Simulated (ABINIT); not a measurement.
An input for ABINIT 10.8.3 (LiTaO3 (R3c)):

```
acell 3*1.0 Angstrom
rprim 
  2.576999999999 1.487831643701 4.594333333300
  -2.576999999999 1.487831643701 4.594333333300
  -0.000000000000 -2.975663287402 4.594333333300
ntypat 3
znucl 3 73 8
natom 10
typat 1 1 2 2 3 3 3 3 3 3
xred 
  0.280800000000 0.280800000000 0.280800000000
  0.780800000000 0.780800000000 0.780800000000
  0.000900000000 0.000900000000 0.000900000000
  0.500900000000 0.500900000000 0.500900000000
  0.119270000000 0.363700000000 0.726430000000
  0.726430000000 0.119270000000 0.363700000000
  0.363700000000 0.726430000000 0.119270000000
  0.226430000000 0.863700000000 0.619270000000
  0.863700000000 0.619270000000 0.226430000000
  0.619270000000 0.226430000000 0.863700000000
pp_dirpath "pseudos"
pseudos "Li.upf, Ta.upf, O.upf"
ecut 36
ngkpt 2 2 2
nshiftk 1
shiftk 0 0 0
kptopt 1
chksymbreak 0
istwfk *1
occopt 1
irdwfk 1
optdriver 3
nband 69
ecuteps 3.2
inclvkb 2
awtr 1
symchi 1
indata_prefix "in"
outdata_prefix "out"
tmpdata_prefix "tmp"
```

```sh
OMP_NUM_THREADS=1 mpirun -n 4 abinit run.abi > log
```

Question: Estimate wall time and host memory on 4 MPI ranks of Arm Neoverse V1, shared host.

It took 21 s; on shared hardware allow 10 s to 41 s. Peak host memory was 1.5 GiB.

[Paths, hosts, dates, memory and timing lines, banners, echoed tables and standing remarks are left out of the program output.]

[Logs are printed without paths, hosts, clocks, repeated set-up lines and the standing remarks that a program may print on its own settings, such as how far it seeks lower states.]

[Runs of the session that timed out or met a known fault of the program may be left out.]

[Hosts, paths, dates, database ids (printed as entryN), source tags and the programs' standing remarks are cut or masked in the printed files.]

[G0W0 gaps are taken among the corrected bands and points alone; a level outside them can change the order at an edge.]

[Where the unnamed code stands beside ABINIT at settings called matched, ABINIT's density can come from a denser mesh and the files from another edition; pairs whose starting gaps differed by over 0.03 eV were left out, so agreement reads better than it is.]
